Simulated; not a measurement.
# CeIn5Ir (P4/mmm): phonon-mediated transition temperature, part 2 of 2

Aim: the phonon-mediated transition temperature of CeIn5Ir (P4/mmm) at ambient pressure, over a range of μ*. The cell shown first is a relaxed one, from steps not shown here.

DFT PBEsol, scalar-relativistic, plane waves, PAW, the trivalent lanthanide norm-conserving with 4f in the core; PAW set nc+soft_1.

So far, log mean phonon energy ħω_log (meV): step 2 (resistivity: q 2×2×1, k 6×6×3, scattering 8×8×8) 11.0.

**3. Resistivity: scattering mesh 12×12×8**

The next rung changes the scattering mesh, which samples the Fermi surface.

Contents of input.yaml:

```yaml
crystal:
  lattice:
    - [4.6557828043, 0.0, 0.0]
    - [0.0, 4.6557828043, 0.0]
    - [0.0, 0.0, 7.5494773801]
  atoms:
    - { symbol: Ce, position: [0.0, 0.0, 0.0] }
    - { symbol: In, position: [0.5, 0.0, 0.6947459557] }
    - { symbol: In, position: [0.0, 0.5, 0.6947459557] }
    - { symbol: In, position: [0.5, 0.5, 0.0] }
    - { symbol: In, position: [0.0, 0.5, 0.3052540443] }
    - { symbol: In, position: [0.5, 0.0, 0.3052540443] }
    - { symbol: Ir, position: [0.0, 0.0, 0.5] }
kpoints:
  mp_grid: { grid: [6, 6, 3] }
hamiltonian:
  xc: pbesol
  pseudopotentials:
    kind: paw
    paw:
      Ce: "pseudopotentials/pbe/nc/lanthanide_3plus/Ce.nc.paw"
      folder: soft_1
    xc_functional: pbe
scf:
  occupations: { method: methfessel_paxton, width: 0.2 }
output:
  eigenvalues: true
phonons:
  method: dfpt
  qmesh: [2, 2, 1]
  temperatures: { t_max: 1000, t_step: 50 }
  qpath:
    path:
      - [[0.0, 0.0, 0.0], [0.0, 0.5, 0.0], [0.5, 0.5, 0.0], [0.0, 0.0, 0.0], [0.0, 0.0, 0.5], [0.0, 0.5, 0.5], [0.5, 0.5, 0.5], [0.0, 0.0, 0.5]]
      - [[0.0, 0.5, 0.0], [0.0, 0.5, 0.5]]
      - [[0.5, 0.5, 0.0], [0.5, 0.5, 0.5]]
    npoints: 10
  electrical_resistivity:
    mesh: [12, 12, 8]
    temperatures: [20.0, 50.0, 80.0, 100.0, 150.0, 200.0, 273.0, 300.0, 400.0, 500.0, 600.0, 800.0]
  superconductivity: { mesh: [12, 12, 8] }
```

The run is started by

```
$ dft run input.yaml --threads 8 --pin off --max-ram 20480MiB --backend cpu --events-out ev --progress --plain --runs-dir out
```

Numbers of over 12 decimals in the logs are rounded to 6 here.

The log of the run:

```text
[...]
Crystal: 7 atoms, lattice volume = 163.645 Å³
Basis set: ecut = 653.07327 eV, 6187 PW (Γ), exchange–correlation on 80×80×128 points (8 copies of the dense FFT grid, shifted against one another)
Bands: 56, of which v1, the nominal top of the filled ones, is band 47 counted from 1 (46 counted from 0)
Symmetry: 16 space group operations
k-points: 20 of 108
[...]
SCF iter   1: F=—  HF=-40407.942704 eV  |F-HF|=—  |Δ(HF+E_count)|=         —  Δρ=8.80e-2  dr2=6.50e1  ethr=3.10e-3  ⟨swp⟩=6.8  Hψ=4121  notcnv=0
[...]
SCF iter  15: F=-40401.423665 eV  HF=-40401.423665 eV  |F-HF|=0.00e0  |Δ(HF+E_count)|=    0.00e0  S|Δr|=    0.00e0  Δρ=2.16e-8  dr2=1.60e-12  ethr=1.00e-12  ⟨swp⟩=13.4  Hψ=6075  notcnv=0
SCF 1 converged in 15 iterations: F = -40401.423665 eV  dr2 = 1.60e-12
[...]
NSCF: frozen V_eff on 20 k-points
[...]
SCF iter   1: F=—  HF=-40407.942704 eV  |F-HF|=—  |Δ(HF+E_count)|=         —  Δρ=8.80e-2  dr2=6.50e1  ethr=3.10e-3  ⟨swp⟩=6.8  Hψ=4121  notcnv=0
[...]
SCF iter  15: F=-40401.423665 eV  HF=-40401.423665 eV  |F-HF|=7.28e-12  |Δ(HF+E_count)|=    0.00e0  S|Δr|=    0.00e0  Δρ=2.16e-8  dr2=1.62e-12  ethr=1.00e-12  ⟨swp⟩=3.0  Hψ=2583  notcnv=0
SCF 2 converged in 15 iterations: F = -40401.423665 eV  dr2 = 1.62e-12
[...]
SCF converged after 15 iterations
[...]
Free energy (F): -40401.423665 eV
[...]
Internal energy: -40401.416702 eV  (E = F + TS)
E sigma→0 (E₀):  -40401.421924 eV
Entropy (-TS):   -0.006963 eV (-0.995 meV/atom)
Fermi energy:    12.931611 eV
[...]
--- Band table (eV; the first three rows and the last of 20) ---
  k-point 0: bands = [... 43 lower, 11.3215, 12.0805, 13.6491, 13.6491, 14.3106, 14.3272, 14.9445, 15.1053, ... 5 higher]
  k-point 1: bands = [... 43 lower, 11.1196, 11.9693, 12.9909, 13.4575, 13.4575, 14.9422, 15.4491, 15.4757, ... 5 higher]
  k-point 2: bands = [... 43 lower, 11.6783, 11.9028, 13.4831, 13.5748, 13.7223, 13.7711, 14.5883, 15.3866, ... 5 higher]
  k-point 19: bands = [... 43 lower, 11.2852, 11.2852, 11.5316, 11.8126, 11.8126, 13.4559, 15.7471, 15.8982, ... 5 higher]
[...]
ASR residual: 7.831e-6 → 0.000e0 eV/Å²; symmetrization residual: 5.995e-7 eV/Å²
  ASR residual per site (eV/Å²): 5.96e-6 7.83e-6 7.83e-6 6.93e-6 7.83e-6 7.83e-6 5.47e-6
[...]
--- Phonons (arbitrary-q DFPT): 3 irreducible q on the 2×2×1 mesh ---
[...]
interpolated dispersion: 93 rows × 21 modes
[...]
--- Electrical resistivity: potentials and phonons of a 2×2×1 supercell ---
[...]
at the Fermi level of each mesh (of a tensor a third of its trace):
[...]
12×12×8                     1.0131              4.6450    0.2609    0.2666          11.007
          6×6×4                     1.1542              4.4372    0.3024    0.3098          10.950
  resistivity on the deck's mesh, µΩ·cm:
[...]
20.00     8.9175e-2              no     7.5295e-2     7.5295e-2     1.1693e-1       1.3297e-1         9.2172e-2
     50.00      1.2849e0              no      1.1306e0      1.1306e0      1.5935e0        1.4421e0          1.2646e0
     80.00      3.0493e0              no      2.6802e0      2.6802e0      3.7875e0        3.1819e0          2.9910e0
    100.00      4.2350e0              no      3.7185e0      3.7185e0      5.2678e0        4.3477e0          4.1566e0
    150.00      7.1082e0              no      6.2372e0      6.2372e0      8.8503e0        7.2043e0          6.9865e0
    200.00      9.9031e0              no      8.6909e0      8.6909e0      1.2328e1        1.0005e1          9.7408e0
    273.00      1.3909e1              no      1.2206e1      1.2206e1      1.7314e1        1.4028e1          1.3688e1
    300.00      1.5373e1              no      1.3489e1      1.3489e1      1.9141e1        1.5501e1          1.5130e1
    400.00      2.0744e1              no      1.8181e1      1.8181e1      2.5871e1        2.0908e1          2.0420e1
    500.00      2.6067e1              no      2.2805e1      2.2805e1      3.2592e1        2.6280e1          2.5663e1
    600.00      3.1385e1              no      2.7399e1      2.7399e1      3.9357e1        3.1659e1          3.0901e1
    800.00      4.2104e1              no      3.6590e1      3.6590e1      5.3132e1        4.2562e1          4.1463e1
[...]
vibrations of 4 cells: unjudged by the run; compare a larger repeat
[...]
--- Superconductivity: potentials and phonons of a 2×2×1 supercell ---
           mesh         λ    ħω_log (meV)  μ* declared at (meV)
        12×12×8    0.2609          11.007               12.949
          6×6×4    0.3024          10.950               12.894
  λ by the species' shares of the modes' patterns: Ce 0.0382, In 0.1828, Ir 0.0399
[...]
0.08      0.043         0.044    none_found    none_found    none_found    none_found     none_found
      0.10      0.012         0.012    none_found    none_found    none_found    none_found     none_found
      0.12      0.002         0.002    none_found    none_found    none_found    none_found     none_found
      0.13      0.001         0.001    none_found    none_found    none_found    none_found     none_found
      0.14      0.000         0.000    none_found    none_found    none_found    none_found     none_found
      0.16      0.000         0.000    none_found    none_found    none_found    none_found     none_found
      0.20      0.000         0.000    none_found    none_found    none_found    none_found     none_found
  none_found: no transition down to 0.1 K
[...]
not converged in the mesh (λ): between neighbouring meshes, the two finest first, λ moves by 15.89 % and the anisotropic transition temperature over the full bandwidth at μ* = 0.13 by nothing (neither mesh has one); converged means that the two finest part by at most 2.00 % and 5.00 %
  vibrations of 4 cells: unjudged by the run; compare a larger repeat
[...]
```

Elapsed: 16 min, on 8 threads of Arm Neoverse V1, shared host; peak memory 6.4 GiB; 2 h of CPU time.

This step gave:

```yaml
resistivity_at_300_k: 15.37 μΩ cm, mean of the axes
coupling_constant_lambda: 0.2609
density_of_states_at_the_fermi_level: 1.013 states/eV a spin and cell
log_mean_phonon_energy_omega_log: 11.01 meV
transport_coupling_constant_lambda_tr: 0.2691, 0.2691, 0.2617 (xx, yy, zz)
drude_plasma_energy: 4.913, 4.913, 4.055 eV (xx, yy, zz)
resistivity_times_mean_free_path: 17.72, 17.72, 22.99 × 10⁻¹⁶ Ω m² (xx, yy, zz)
```

An empty cell: under 1 mK by a formula, or no transition down to the floor of the Eliashberg search. Transition temperatures:

```
  μ*  McMillan Tc (K)  Allen–Dynes Tc (K)
0.08           0.0433              0.0437
 0.1           0.0124              0.0125
0.12          0.00219             0.00221
0.13                -                   -
0.14                -                   -
0.16                -                   -
 0.2                -                   -
```

The Eliashberg function α²F has structure finer than the step of the table below, so its rows give means over 0.5 meV, whole bins alone (the curve runs from 0.091 to 23.3 meV). Peaks (meV: height): α²F 8.13: 0.122, 10.32: 0.156, 12.15: 0.161, 13.43: 0.212, 15.62: 0.111, 16.54: 0.153, 21.29: 0.135; α²F tr 7.77: 0.130, 10.32: 0.171, 12.52: 0.154, 13.43: 0.245, 15.62: 0.108, 16.54: 0.160, 21.10: 0.128.

Table of Eliashberg function α²F by phonon energy; means over each step:

```
phonon energy (meV)      α²F   α²F tr
                1.0   6.2e-6        0
                1.5   1.7e-4   8.0e-5
                2.0   5.4e-4   3.5e-4
                2.5  0.00109   6.8e-4
                3.0  0.00197  0.00137
                3.5  0.00342  0.00258
                4.0  0.00925  0.00867
                4.5   0.0149   0.0146
                5.0   0.0224   0.0220
                5.5   0.0336   0.0329
                6.0   0.0492   0.0486
                6.5   0.0613   0.0614
                7.0   0.0896   0.0877
                7.5    0.108    0.118
                8.0    0.105    0.113
                8.5   0.0365   0.0356
                9.0   0.0252   0.0266
                9.5   0.0490   0.0580
               10.0    0.105    0.112
               10.5    0.142    0.157
               11.0    0.107    0.115
               11.5    0.131    0.123
               12.0    0.155    0.147
               12.5    0.144    0.148
               13.0    0.117    0.132
               13.5    0.163    0.193
               14.0   0.0462   0.0569
               14.5   0.0622   0.0725
               15.0   0.0824   0.0855
               15.5   0.0967   0.0937
               16.0   0.0946   0.0953
               16.5    0.139    0.144
               17.0    0.101   0.0944
               17.5   0.0561   0.0568
               18.0   0.0538   0.0549
               18.5   0.0721   0.0723
               19.0   0.0620   0.0615
               19.5   0.0858   0.0770
               20.0   0.0777   0.0656
               20.5   0.0943   0.0900
               21.0    0.115    0.112
               21.5    0.111    0.100
               22.0   0.0543   0.0437
               22.5   0.0441   0.0350
               23.0   0.0129   0.0124
```

The Eliashberg function α²F has structure finer than the step of the table below, so its rows give means over 1 meV, whole bins alone (the curve runs from 0.091 to 23.3 meV). Peaks (meV: height): α²F 10.3: 0.156, 12.2: 0.161, 13.4: 0.212, 16.5: 0.153; Ce 10.3: 0.0357, 14.7: 0.0433, 15.6: 0.0318, 16.5: 0.0547; In 10.3: 0.107, 11.8: 0.122, 13.4: 0.142, 21.3: 0.103; Ir 7.8: 0.0418, 12.2: 0.0237, 13.6: 0.0419, 21.1: 0.0208.

The Eliashberg function α²F by phonon energy; means over each step:

```
phonon energy (meV)      α²F       Ce       In       Ir
                  1   2.9e-5        0   2.2e-5        0
                  2   5.6e-4   6.9e-5   3.6e-4   1.2e-4
                  3  0.00201   2.7e-4  0.00129   4.2e-4
                  4  0.00896   5.6e-4  0.00729  0.00111
                  5   0.0231   9.9e-4   0.0195  0.00265
                  6   0.0479  0.00184   0.0389  0.00710
                  7   0.0879  0.00210   0.0676   0.0181
                  8   0.0933  0.00247   0.0627   0.0282
                  9   0.0293  0.00159   0.0225  0.00526
                 10    0.102   0.0224   0.0706  0.00952
                 11    0.118   0.0207   0.0849   0.0124
                 12    0.149   0.0177    0.112   0.0198
                 13    0.139   0.0180   0.0964   0.0243
                 14   0.0702   0.0167   0.0347   0.0188
                 15   0.0830   0.0318   0.0432  0.00798
                 16    0.108   0.0349   0.0631  0.00956
                 17    0.100   0.0294   0.0560   0.0150
                 18   0.0576   0.0141   0.0398  0.00369
                 19   0.0697   0.0185   0.0462  0.00510
                 20   0.0843   0.0138   0.0634  0.00702
                 21    0.114  0.00963   0.0873   0.0174
                 22   0.0647  0.00709   0.0488  0.00881
```

**4. Results**

```json
{"meshes": "q 2×2×1, k 6×6×3, scattering 12×12×8", "coupling constant λ": "0.261", "log mean phonon energy ħω_log": "11.0 meV", "Allen–Dynes Tc at μ* = 0.1": "0.0125 K"}
```

**Reading.** In the last run (PBEsol, q 2×2×1, k 6×6×3, scattering 12×12×8), with λ = 0.26 and ħω_log = 11.0 meV, Tc at μ* = 0.13 is under 1 mK by the formulas. Measured: transition temperature: 0.4 K (bulk superconducting transition temperature; literature value; quoted in “Structural investigations of CeIrIn5 and CeCoIn5 on macroscopic and atomic length scales”, 2014, arxiv:1404.0872). At μ* = 0.13 the calculation finds no transition over 1 mK; λ may be underestimated on these meshes, μ* may be smaller, or the pairing may not be by phonons alone. In that run Allen and Dynes's formula gives no transition above 0.05 K at μ* = 0.10 or more. By the run's own test λ is not converged in the fine mesh: it moves by 16 % between the two finest, and by up to 48 % in the other runs. The run's transport test calls it not converged in the mesh; ρ(300 K) moves by 44 % in the component that moves most. These meshes are coarse. Over the runs, λ takes the values 0.276 and 0.261, in the order shown. The q mesh has one point along an axis, so branches along it are rough. No spin–orbit coupling, which matters for Ir. In this family the pairing and the mass enhancement may come from spin or valence fluctuations and not from phonons. μ* is a typed number, phonons are harmonic, and spin fluctuations are left out; at μ* = 0.13 McMillan's formula turns 1 % in λ into about 24 % in Tc.

[Logs are printed without paths, hosts, clocks, repeated set-up lines and the standing remarks that a program may print on its own settings, such as how far it seeks lower states.]

[Hosts, paths, dates, database ids (printed as entryN), source tags and the programs' standing remarks are cut or masked in the printed files.]
